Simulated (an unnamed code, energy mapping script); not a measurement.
# NaVS2: J from the energies of magnetic orders, part 2 of 3

How strongly do the moments of NaVS2 couple under PBE+U with a computed U? The plan is to run several orders and fit a Heisenberg model.

PBE with U on V d by linear response, ortho-atomic projectors; plane waves, U on orthogonalised atomic orbitals unless named otherwise, collinear spin, no spin–orbit coupling.

So far. Step 4 (Parallel start in cell A (8 atoms)): The run ends ferromagnetic.

### 5. Order 2: compensated +−, cell A of 8 atoms

Level of this step: PBE with U = 5.43 eV on V d, ortho-atomic projectors (unnamed code).

This order reverses 4 of the 6 neighbours at 3.60 Å, 4 of the 6 neighbours at 6.23 Å and 4 of the 6 neighbours at 6.79 Å, counted for an average magnetic atom.

Contents of input.yaml:

```yaml
crystal:
  lattice:
    - [-1.79930101, 3.116480768, 0.0]
    - [-5.39790303, -3.116480768, 0.0]
    - [1.79930101, 1.038826923, 6.461054698]
  atoms:
    - { symbol: Na, position: [0.5, 0.0, 0.5] }
    - { symbol: Na, position: [0.0, 0.5, 0.5] }
    - { symbol: V, position: [0.5, 0.5, 0.0], spin: 2.0 }
    - { symbol: V, position: [0.0, 0.0, 0.0], spin: -2.0 }
    - { symbol: S, position: [0.5, 0.76437887, 0.79313661] }
    - { symbol: S, position: [0.0, 0.26437887, 0.79313661] }
    - { symbol: S, position: [0.5, 0.23562113, 0.20686339] }
    - { symbol: S, position: [0.0, 0.73562113, 0.20686339] }
magnetization:
  spin_polarized: true
kpoints:
  mp_grid: { grid: [7, 5, 4] }
hamiltonian:
  xc: pbe
  hubbard:
    sites:
      - { species: V, l: d, u_eff: 5.43 }
      - { site: 2, l: d, u_eff: 5.43, starting_ns: [{ spin: up, occupation_matrix: v2_major }, { spin: down, occupation_matrix: v2_minor }] }
      - { site: 3, l: d, u_eff: 5.43, starting_ns: [{ spin: up, occupation_matrix: v2_minor }, { spin: down, occupation_matrix: v2_major }] }
    projectors: ortho-atomic
    occupation_matrices:
      v2_major:
        matrix:
          - [0.072, 0.0, 0.0, 0.0, 0.0]
          - [0.0, 0.661, 0.0, 0.0, 0.305]
          - [0.0, 0.0, 0.661, 0.305, 0.0]
          - [0.0, 0.0, 0.305, 0.709, 0.0]
          - [0.0, 0.305, 0.0, 0.0, 0.709]
      v2_minor:
        matrix:
          - [0.051, 0.0, 0.0, 0.0, 0.0]
          - [0.0, 0.167, 0.0, 0.0, -0.088]
          - [0.0, 0.0, 0.167, -0.088, 0.0]
          - [0.0, 0.0, -0.088, 0.107, 0.0]
          - [0.0, -0.088, 0.0, 0.0, 0.107]
scf:
  occupations: { method: fermi_dirac, width: 0.05 }
output:
  eigenvalues: true
```

Run with:

```bash
$ dft run input.yaml --threads 4 --pin off --max-ram 8192MiB --backend cpu --events-out ev --progress --plain --runs-dir out
```

Numbers of over 12 decimals in the logs are rounded to 6 here.

The program printed:

```text
[...]
Crystal: 8 atoms, lattice volume = 144.921 Å³
Basis set: ecut = 420 eV, 2823 PW (Γ)
Bands: 44, of which v1, the nominal top of the filled ones, is band 34 counted from 1 (33 counted from 0)
Symmetry: 4 space group operations
[...]
k-points: 44 of 140
[...]
Starting moments: Σ|m| = 4 μB on 2 of 8 sites
[...]
SCF iter   1: F=—  HF=-12408.142328 eV  |F-HF|=—  |Δ(HF+E_count)|=         —  Δρ=3.69e-2 (↑3.69e-2 ↓3.69e-2)  dr2=6.04e0  dr2_m=5.86e-1  M=0.000 μB ∫|m|=4.507 μB  β_m=1.00  ethr=3.10e-3  ⟨swp⟩=5.9  Hψ=13728  notcnv=0  defer=2
[...]
SCF iter  21: F=-12407.480175 eV  HF=-12407.480175 eV  |F-HF|=8.83e-9  |Δ(HF+E_count)|=   4.94e-8  Δρ=2.42e-6 (↑2.02e-6 ↓2.42e-6)  dr2=1.08e-8  dr2_m=3.18e-9  M=-0.000 μB ∫|m|=4.730 μB  ethr=1.47e-10  ⟨swp⟩=1.1  Hψ=10938  notcnv=0
SCF 1 converged in 21 iterations: F = -12407.480175 eV  dr2 = 1.08e-8
[...]
SCF converged after 21 iterations
Magnetization: -0.0000 μB (34.0000 up, 34.0000 down)
Absolute magnetization: 4.7266 μB (∫|ρ↑−ρ↓|, with the PAW one-centre terms)
[...]
Per-site moments (μB) at R_I (Å): [(-0.00833153, 1.159688), (0.00833376, 1.159688), (1.864317, 1.019053), (-1.864329, 1.019053), (0.023527, 1.019053), (-0.023525, 1.019053), (0.023527, 1.019053), (-0.023525, 1.019053)]
Free energy (F): -12407.480175 eV
[...]
Internal energy: -12407.480175 eV  (E = F + TS)
E sigma→0 (E₀):  -12407.480175 eV
Fermi energy:    8.114618 eV
[...]
--- Specified on-site occupations, and those of the state reported ---
  electrons in the specified blocks: 6.8220 specified, 6.8158 found
[...]
--- Band table (eV; the first three rows and the last of 88) ---
  k-point 0 ↑: bands = [... 30 lower, 5.7888, 6.6364, 7.1125, 7.1163, 9.1874, 9.9761, 10.1032, 10.2134, ... 6 higher]
  k-point 1 ↑: bands = [... 30 lower, 5.7825, 5.9326, 7.0719, 7.0757, 9.2753, 9.9660, 10.1429, 10.2404, ... 6 higher]
  k-point 2 ↑: bands = [... 30 lower, 5.6376, 5.7727, 7.0314, 7.0352, 9.3272, 9.9540, 10.0995, 10.3171, ... 6 higher]
  k-point 43 ↓: bands = [... 30 lower, 5.4614, 5.5369, 5.7976, 6.0376, 9.2419, 9.8541, 9.9447, 10.6238, ... 6 higher]
Occupation matrices written to <dir>
```

The job ended after 33 s (4 threads of Arm Neoverse N1, shared host; peak memory 0.82 GiB; 2.2 min of CPU time).

Spin moment in the sphere by atom:

```tsv
atom	spin moment in the sphere (μB)
Na1	-0.01
Na2	0.01
V3	1.86
V4	-1.86
S5	0.02
S6	-0.02
S7	0.02
S8	-0.02
```

The run ends antiferromagnetic, 9.03 meV a magnetic atom above the parallel order of its cell.

### 6. Order 3: parallel, cell B of 12 atoms

The parallel order again, as the reference for this cell.

Contents of input.yaml:

```yaml
crystal:
  lattice:
    - [-5.39790303, -3.116480768, 0.0]
    - [-5.39790303, 3.116480768, 0.0]
    - [-1.79930101, -1.038826923, -6.461054698]
  atoms:
    - { symbol: Na, position: [0.166666667, 0.666666667, 0.5] }
    - { symbol: Na, position: [0.833333333, 0.333333333, 0.5] }
    - { symbol: Na, position: [0.5, 0.0, 0.5] }
    - { symbol: V, position: [0.666666667, 0.666666667, 0.0], spin: 2.0 }
    - { symbol: V, position: [0.333333333, 0.333333333, 0.0], spin: 2.0 }
    - { symbol: V, position: [0.0, 0.0, 0.0], spin: 2.0 }
    - { symbol: S, position: [0.931045537, 0.666666667, 0.20686339] }
    - { symbol: S, position: [0.597712203, 0.333333333, 0.20686339] }
    - { symbol: S, position: [0.26437887, 0.0, 0.20686339] }
    - { symbol: S, position: [0.402287797, 0.666666667, 0.79313661] }
    - { symbol: S, position: [0.068954463, 0.333333333, 0.79313661] }
    - { symbol: S, position: [0.73562113, 0.0, 0.79313661] }
magnetization:
  spin_polarized: true
kpoints:
  mp_grid: { grid: [5, 5, 4] }
hamiltonian:
  xc: pbe
  hubbard:
    sites:
      - { species: V, l: d, u_eff: 5.43 }
      - { site: 3, l: d, u_eff: 5.43, starting_ns: [{ spin: up, occupation_matrix: v2_major }, { spin: down, occupation_matrix: v2_minor }] }
      - { site: 4, l: d, u_eff: 5.43, starting_ns: [{ spin: up, occupation_matrix: v2_major }, { spin: down, occupation_matrix: v2_minor }] }
      - { site: 5, l: d, u_eff: 5.43, starting_ns: [{ spin: up, occupation_matrix: v2_major }, { spin: down, occupation_matrix: v2_minor }] }
    projectors: ortho-atomic
    occupation_matrices:
      v2_major:
        matrix:
          - [0.072, 0.0, 0.0, 0.0, 0.0]
          - [0.0, 0.661, 0.0, 0.0, 0.305]
          - [0.0, 0.0, 0.661, 0.305, 0.0]
          - [0.0, 0.0, 0.305, 0.709, 0.0]
          - [0.0, 0.305, 0.0, 0.0, 0.709]
      v2_minor:
        matrix:
          - [0.051, 0.0, 0.0, 0.0, 0.0]
          - [0.0, 0.167, 0.0, 0.0, -0.088]
          - [0.0, 0.0, 0.167, -0.088, 0.0]
          - [0.0, 0.0, -0.088, 0.107, 0.0]
          - [0.0, -0.088, 0.0, 0.0, 0.107]
scf:
  occupations: { method: fermi_dirac, width: 0.05 }
output:
  eigenvalues: true
```

The program printed:

```text
[...]
Crystal: 12 atoms, lattice volume = 217.382 Å³
Basis set: ecut = 420 eV, 4275 PW (Γ)
Bands: 66, of which v1, the nominal top of the filled ones, is band 51 counted from 1 (50 counted from 0)
Symmetry: 12 space group operations
[...]
k-points: 33 of 100
[...]
Starting moments: Σ|m| = 6 μB on 3 of 12 sites
[...]
k-point 0 ↑: bands = [... 47 lower, 5.6207, 5.6207, 5.7278, 5.7278, 6.6914, 7.1487, 7.1487, 9.2558, ... 11 higher]
  k-point 1 ↑: bands = [... 47 lower, 5.6246, 5.6246, 5.7254, 5.7254, 5.9690, 7.1078, 7.1078, 9.2701, ... 11 higher]
  k-point 2 ↑: bands = [... 47 lower, 5.1521, 5.6288, 5.6288, 5.7227, 5.7227, 7.0674, 7.0674, 9.2714, ... 11 higher]
  k-point 32 ↓: bands = [... 47 lower, 6.2229, 9.9915, 10.2286, 10.3457, 10.7648, 10.8525, 11.1961, 11.2473, ... 11 higher]
Occupation matrices written to <dir>
[key lines of the parts left out:]
SCF converged after 16 iterations
Magnetization: 6.0000 μB (54.0000 up, 48.0000 down)
Free energy (F): -18611.247728 eV
Fermi energy:    8.096036 eV
```

Wall time 54 s (4 threads); peak memory 1.3 GiB; 3.6 min of CPU time.

The run ends ferromagnetic. For each magnetic atom its energy differs from the parallel run of the first cell by -0.12 meV, an error that one common reference would have brought in.

### 7. Uncompensated ++− start in cell B (12 atoms)

This order reverses 4 of the 6 neighbours at 3.60 Å, 0 of the 6 neighbours at 6.23 Å and 2.67 of the 6 neighbours at 6.79 Å, counted for an average magnetic atom.

Changes to input.yaml since step 6:

```diff
@@ -11,3 +11,3 @@
     - { symbol: V, position: [0.333333333, 0.333333333, 0.0], spin: 2.0 }
-    - { symbol: V, position: [0.0, 0.0, 0.0], spin: 2.0 }
+    - { symbol: V, position: [0.0, 0.0, 0.0], spin: -2.0 }
     - { symbol: S, position: [0.931045537, 0.666666667, 0.20686339] }
@@ -29,3 +29,3 @@
       - { site: 4, l: d, u_eff: 5.43, starting_ns: [{ spin: up, occupation_matrix: v2_major }, { spin: down, occupation_matrix: v2_minor }] }
-      - { site: 5, l: d, u_eff: 5.43, starting_ns: [{ spin: up, occupation_matrix: v2_major }, { spin: down, occupation_matrix: v2_minor }] }
+      - { site: 5, l: d, u_eff: 5.43, starting_ns: [{ spin: up, occupation_matrix: v2_minor }, { spin: down, occupation_matrix: v2_major }] }
     projectors: ortho-atomic
```

The program printed:

```text
[...]
Crystal: 12 atoms, lattice volume = 217.382 Å³
Basis set: ecut = 420 eV, 4275 PW (Γ)
Bands: 66, of which v1, the nominal top of the filled ones, is band 51 counted from 1 (50 counted from 0)
Symmetry: 4 space group operations
[...]
k-points: 33 of 100
[...]
Starting moments: Σ|m| = 6 μB on 3 of 12 sites
[...]
k-point 0 ↑: bands = [... 47 lower, 5.6253, 5.7375, 6.6537, 7.1252, 7.1252, 9.2701, 9.2816, 9.5229, ... 11 higher]
  k-point 1 ↑: bands = [... 47 lower, 5.6854, 5.6910, 5.9437, 7.0845, 7.0845, 9.2752, 9.3794, 9.5978, ... 11 higher]
  k-point 2 ↑: bands = [... 47 lower, 5.4358, 5.6335, 5.7324, 7.0440, 7.0440, 9.2726, 9.4288, 9.5218, ... 11 higher]
  k-point 32 ↓: bands = [... 47 lower, 6.1240, 6.2218, 6.4387, 9.3072, 9.6304, 9.7336, 10.4183, 10.4653, ... 11 higher]
Occupation matrices written to <dir>
[key lines of the parts left out:]
SCF converged after 13 iterations
Magnetization: 2.0000 μB (52.0000 up, 50.0000 down)
Free energy (F): -18611.229595 eV
Fermi energy:    8.129874 eV
```

Run time: 37 s. Hardware: 4 threads; peak memory 1.2 GiB; 2.4 min of CPU time.

The run ends ferrimagnetic, 6.04 meV a magnetic atom above the parallel order of its cell.

### 8. Run 5 (parallel; cell C, 8 atoms)

A new cell needs its own zero of energy.

Contents of input.yaml:

```yaml
crystal:
  lattice:
    - [1.79930101, -3.116480768, 0.0]
    - [3.59860202, 0.0, 0.0]
    - [1.79930101, -1.038826922, 12.922109396]
  atoms:
    - { symbol: Na, position: [0.75, 0.75, 0.75] }
    - { symbol: Na, position: [0.25, 0.25, 0.25] }
    - { symbol: V, position: [0.0, 0.0, 0.0], spin: 2.0 }
    - { symbol: V, position: [0.5, 0.5, 0.5], spin: 2.0 }
    - { symbol: S, position: [0.867810565, 0.867810565, 0.396568305] }
    - { symbol: S, position: [0.367810565, 0.367810565, 0.896568305] }
    - { symbol: S, position: [0.632189435, 0.632189435, 0.103431695] }
    - { symbol: S, position: [0.132189435, 0.132189435, 0.603431695] }
magnetization:
  spin_polarized: true
kpoints:
  mp_grid: { grid: [8, 8, 8] }
hamiltonian:
  xc: pbe
  hubbard:
    sites:
      - { species: V, l: d, u_eff: 5.43 }
      - { site: 2, l: d, u_eff: 5.43, starting_ns: [{ spin: up, occupation_matrix: v2_major }, { spin: down, occupation_matrix: v2_minor }] }
      - { site: 3, l: d, u_eff: 5.43, starting_ns: [{ spin: up, occupation_matrix: v2_major }, { spin: down, occupation_matrix: v2_minor }] }
    projectors: ortho-atomic
    occupation_matrices:
      v2_major:
        matrix:
          - [0.072, 0.0, 0.0, 0.0, 0.0]
          - [0.0, 0.661, 0.0, 0.0, 0.305]
          - [0.0, 0.0, 0.661, 0.305, 0.0]
          - [0.0, 0.0, 0.305, 0.709, 0.0]
          - [0.0, 0.305, 0.0, 0.0, 0.709]
      v2_minor:
        matrix:
          - [0.051, 0.0, 0.0, 0.0, 0.0]
          - [0.0, 0.167, 0.0, 0.0, -0.088]
          - [0.0, 0.0, 0.167, -0.088, 0.0]
          - [0.0, 0.0, -0.088, 0.107, 0.0]
          - [0.0, -0.088, 0.0, 0.0, 0.107]
scf:
  occupations: { method: fermi_dirac, width: 0.05 }
output:
  eigenvalues: true
```

The program printed:

```text
[...]
Crystal: 8 atoms, lattice volume = 144.921 Å³
Basis set: ecut = 420 eV, 2803 PW (Γ)
Bands: 44, of which v1, the nominal top of the filled ones, is band 34 counted from 1 (33 counted from 0)
Symmetry: 24 space group operations
[...]
k-points: 65 of 512
[...]
Starting moments: Σ|m| = 4 μB on 2 of 8 sites
[...]
k-point 0 ↑: bands = [... 30 lower, 5.1522, 6.6915, 7.0675, 7.0675, 7.1488, 7.1488, 9.2557, 9.4543, ... 6 higher]
  k-point 1 ↑: bands = [... 30 lower, 5.2278, 6.6345, 7.0705, 7.0705, 7.1456, 7.1456, 9.2703, 9.4507, ... 6 higher]
  k-point 2 ↑: bands = [... 30 lower, 5.4237, 6.4754, 7.0793, 7.0793, 7.1367, 7.1367, 9.3067, 9.4394, ... 6 higher]
  k-point 64 ↓: bands = [... 30 lower, 5.4094, 5.4643, 10.3605, 10.4613, 10.8011, 11.0185, 11.2578, 11.3747, ... 6 higher]
Occupation matrices written to <dir>
[key lines of the parts left out:]
SCF converged after 15 iterations
Magnetization: 4.0000 μB (36.0000 up, 32.0000 down)
Free energy (F): -12407.498336 eV
Fermi energy:    8.091115 eV
```

Elapsed: 42 s, on 4 threads; peak memory 0.99 GiB; 2.6 min of CPU time.

The run ends ferromagnetic. For each magnetic atom its energy differs from the parallel run of the first cell by -0.05 meV, an error that one common reference would have brought in.

### 9. Order 6: compensated +−, cell C of 8 atoms

This order reverses 0 of the 6 neighbours at 3.60 Å, 0 of the 6 neighbours at 6.23 Å and 6 of the 6 neighbours at 6.79 Å, counted for an average magnetic atom.

Changes to input.yaml since step 8:

```diff
@@ -9,3 +9,3 @@
     - { symbol: V, position: [0.0, 0.0, 0.0], spin: 2.0 }
-    - { symbol: V, position: [0.5, 0.5, 0.5], spin: 2.0 }
+    - { symbol: V, position: [0.5, 0.5, 0.5], spin: -2.0 }
     - { symbol: S, position: [0.867810565, 0.867810565, 0.396568305] }
@@ -24,3 +24,3 @@
       - { site: 2, l: d, u_eff: 5.43, starting_ns: [{ spin: up, occupation_matrix: v2_major }, { spin: down, occupation_matrix: v2_minor }] }
-      - { site: 3, l: d, u_eff: 5.43, starting_ns: [{ spin: up, occupation_matrix: v2_major }, { spin: down, occupation_matrix: v2_minor }] }
+      - { site: 3, l: d, u_eff: 5.43, starting_ns: [{ spin: up, occupation_matrix: v2_minor }, { spin: down, occupation_matrix: v2_major }] }
     projectors: ortho-atomic
```

The program printed:

```text
[...]
Crystal: 8 atoms, lattice volume = 144.921 Å³
Basis set: ecut = 420 eV, 2803 PW (Γ)
Bands: 44, of which v1, the nominal top of the filled ones, is band 34 counted from 1 (33 counted from 0)
Symmetry: 12 space group operations
[...]
k-points: 65 of 512
[...]
Starting moments: Σ|m| = 4 μB on 2 of 8 sites
[...]
k-point 0 ↑: bands = [... 30 lower, 7.0173, 7.0173, 7.1257, 7.1257, 9.3479, 10.3115, 10.3115, 10.4246, ... 6 higher]
  k-point 1 ↑: bands = [... 30 lower, 7.0195, 7.0195, 7.1234, 7.1234, 9.3544, 10.3118, 10.3118, 10.4313, ... 6 higher]
  k-point 2 ↑: bands = [... 30 lower, 7.0254, 7.0254, 7.1175, 7.1175, 9.3691, 10.3123, 10.3123, 10.4470, ... 6 higher]
  k-point 64 ↓: bands = [... 30 lower, 5.3526, 5.4038, 5.6614, 5.7662, 9.2607, 9.4296, 9.8509, 10.4193, ... 6 higher]
Occupation matrices written to <dir>
[key lines of the parts left out:]
SCF converged after 14 iterations
Magnetization: 0.0000 μB (34.0000 up, 34.0000 down)
Free energy (F): -12407.498927 eV
Fermi energy:    8.109673 eV
```

Elapsed: 33 s, on 4 threads; peak memory 1 GiB; 2.1 min of CPU time.

The run ends antiferromagnetic, 0.30 meV a magnetic atom below the parallel order of its cell.

### 10. Order 7: parallel, cell D of 8 atoms

The parallel order again, as the reference for this cell.

This run holds the same structure in another cell (b 3.599 → 6.233 Å, c 13.088 → 6.787 Å, α 82.1 → 98.8°, β 82.1 → 105.4°, γ 60.0 → 90.0°).

Contents of input.yaml:

```yaml
crystal:
  lattice:
    - [-3.59860202, 0.0, 0.0]
    - [0.0, 6.232961536, 0.0]
    - [1.79930101, -1.038826923, -6.461054698]
  atoms:
    - { symbol: Na, position: [0.25, 0.75, 0.5] }
    - { symbol: Na, position: [0.75, 0.25, 0.5] }
    - { symbol: V, position: [0.0, 0.0, 0.0], spin: 2.0 }
    - { symbol: V, position: [0.5, 0.5, 0.0], spin: 2.0 }
    - { symbol: S, position: [0.603431695, 0.867810565, 0.20686339] }
    - { symbol: S, position: [0.103431695, 0.367810565, 0.20686339] }
    - { symbol: S, position: [0.896568305, 0.632189435, 0.79313661] }
    - { symbol: S, position: [0.396568305, 0.132189435, 0.79313661] }
magnetization:
  spin_polarized: true
kpoints:
  mp_grid: { grid: [7, 4, 7] }
hamiltonian:
  xc: pbe
  hubbard:
    sites:
      - { species: V, l: d, u_eff: 5.43 }
      - { site: 2, l: d, u_eff: 5.43, starting_ns: [{ spin: up, occupation_matrix: v2_major }, { spin: down, occupation_matrix: v2_minor }] }
      - { site: 3, l: d, u_eff: 5.43, starting_ns: [{ spin: up, occupation_matrix: v2_major }, { spin: down, occupation_matrix: v2_minor }] }
    projectors: ortho-atomic
    occupation_matrices:
      v2_major:
        matrix:
          - [0.072, 0.0, 0.0, 0.0, 0.0]
          - [0.0, 0.661, 0.0, 0.0, 0.305]
          - [0.0, 0.0, 0.661, 0.305, 0.0]
          - [0.0, 0.0, 0.305, 0.709, 0.0]
          - [0.0, 0.305, 0.0, 0.0, 0.709]
      v2_minor:
        matrix:
          - [0.051, 0.0, 0.0, 0.0, 0.0]
          - [0.0, 0.167, 0.0, 0.0, -0.088]
          - [0.0, 0.0, 0.167, -0.088, 0.0]
          - [0.0, 0.0, -0.088, 0.107, 0.0]
          - [0.0, -0.088, 0.0, 0.0, 0.107]
scf:
  occupations: { method: fermi_dirac, width: 0.05 }
output:
  eigenvalues: true
```

The program printed:

```text
[...]
Crystal: 8 atoms, lattice volume = 144.921 Å³
Basis set: ecut = 420 eV, 2815 PW (Γ)
Bands: 44, of which v1, the nominal top of the filled ones, is band 34 counted from 1 (33 counted from 0)
Symmetry: 8 space group operations
[...]
k-points: 60 of 196
[...]
Starting moments: Σ|m| = 4 μB on 2 of 8 sites
[...]
k-point 0 ↑: bands = [... 30 lower, 5.2113, 5.6333, 5.6786, 6.6916, 7.1488, 7.1489, 9.2363, 9.2558, ... 6 higher]
  k-point 1 ↑: bands = [... 30 lower, 5.2767, 5.6208, 5.6853, 6.4151, 7.1334, 7.1334, 9.2369, 9.3191, ... 6 higher]
  k-point 2 ↑: bands = [... 30 lower, 5.3925, 5.5988, 5.6943, 5.8061, 7.0989, 7.0989, 9.2343, 9.4079, ... 6 higher]
  k-point 59 ↓: bands = [... 30 lower, 5.6676, 5.6730, 10.0039, 10.0960, 11.1703, 11.2095, 11.4815, 11.5118, ... 6 higher]
Occupation matrices written to <dir>
[key lines of the parts left out:]
SCF converged after 13 iterations
Magnetization: 4.0000 μB (36.0000 up, 32.0000 down)
Free energy (F): -12407.498225 eV
Fermi energy:    8.097996 eV
```

Run time: 29 s. Hardware: 4 threads; peak memory 0.93 GiB.

The run ends ferromagnetic. For each magnetic atom its energy differs from the parallel run of the first cell by 0.01 meV, an error that one common reference would have brought in.

### 11. Compensated +− start in cell D (8 atoms)

This order reverses 4 of the 6 neighbours at 3.60 Å, 4 of the 6 neighbours at 6.23 Å and 2 of the 6 neighbours at 6.79 Å, counted for an average magnetic atom.

Changes to input.yaml since step 10:

```diff
@@ -9,3 +9,3 @@
     - { symbol: V, position: [0.0, 0.0, 0.0], spin: 2.0 }
-    - { symbol: V, position: [0.5, 0.5, 0.0], spin: 2.0 }
+    - { symbol: V, position: [0.5, 0.5, 0.0], spin: -2.0 }
     - { symbol: S, position: [0.603431695, 0.867810565, 0.20686339] }
@@ -24,3 +24,3 @@
       - { site: 2, l: d, u_eff: 5.43, starting_ns: [{ spin: up, occupation_matrix: v2_major }, { spin: down, occupation_matrix: v2_minor }] }
-      - { site: 3, l: d, u_eff: 5.43, starting_ns: [{ spin: up, occupation_matrix: v2_major }, { spin: down, occupation_matrix: v2_minor }] }
+      - { site: 3, l: d, u_eff: 5.43, starting_ns: [{ spin: up, occupation_matrix: v2_minor }, { spin: down, occupation_matrix: v2_major }] }
     projectors: ortho-atomic
```

The program printed:

```text
[...]
Crystal: 8 atoms, lattice volume = 144.921 Å³
Basis set: ecut = 420 eV, 2815 PW (Γ)
Bands: 44, of which v1, the nominal top of the filled ones, is band 34 counted from 1 (33 counted from 0)
Symmetry: 4 space group operations
[...]
k-points: 60 of 196
[...]
Starting moments: Σ|m| = 4 μB on 2 of 8 sites
[...]
k-point 0 ↑: bands = [... 30 lower, 5.7609, 6.6361, 7.1122, 7.1163, 9.2305, 9.9278, 10.0496, 10.2341, ... 6 higher]
  k-point 1 ↑: bands = [... 30 lower, 5.7700, 6.3694, 7.0969, 7.1010, 9.2550, 9.9411, 10.0853, 10.2414, ... 6 higher]
  k-point 2 ↑: bands = [... 30 lower, 5.7720, 5.7874, 7.0626, 7.0666, 9.2770, 9.9707, 10.1647, 10.2366, ... 6 higher]
  k-point 59 ↓: bands = [... 30 lower, 5.5617, 5.5997, 5.7630, 6.0054, 9.2514, 9.7920, 10.0486, 10.6241, ... 6 higher]
Occupation matrices written to <dir>
[key lines of the parts left out:]
SCF converged after 21 iterations
Magnetization: -0.0000 μB (34.0000 up, 34.0000 down)
Free energy (F): -12407.480840 eV
Fermi energy:    8.126884 eV
```

Wall time 44 s (4 threads); peak memory 0.95 GiB.

The run ends antiferromagnetic, 8.69 meV a magnetic atom above the parallel order of its cell.

(Continued in part 3 of 3.)

[Logs and program files are shortened in this print: banners, set-up blocks, solver, clock and traceback lines can be left out without a mark of their own.]

[Logs are printed without paths, hosts, clocks, repeated set-up lines and the standing remarks that a program may print on its own settings, such as how far it seeks lower states.]

[Hosts, paths, dates, database ids (printed as entryN), source tags and the programs' standing remarks are cut or masked in the printed files.]

[Where a cell is said to come from a database of computed structures, the database is the Materials Project.]
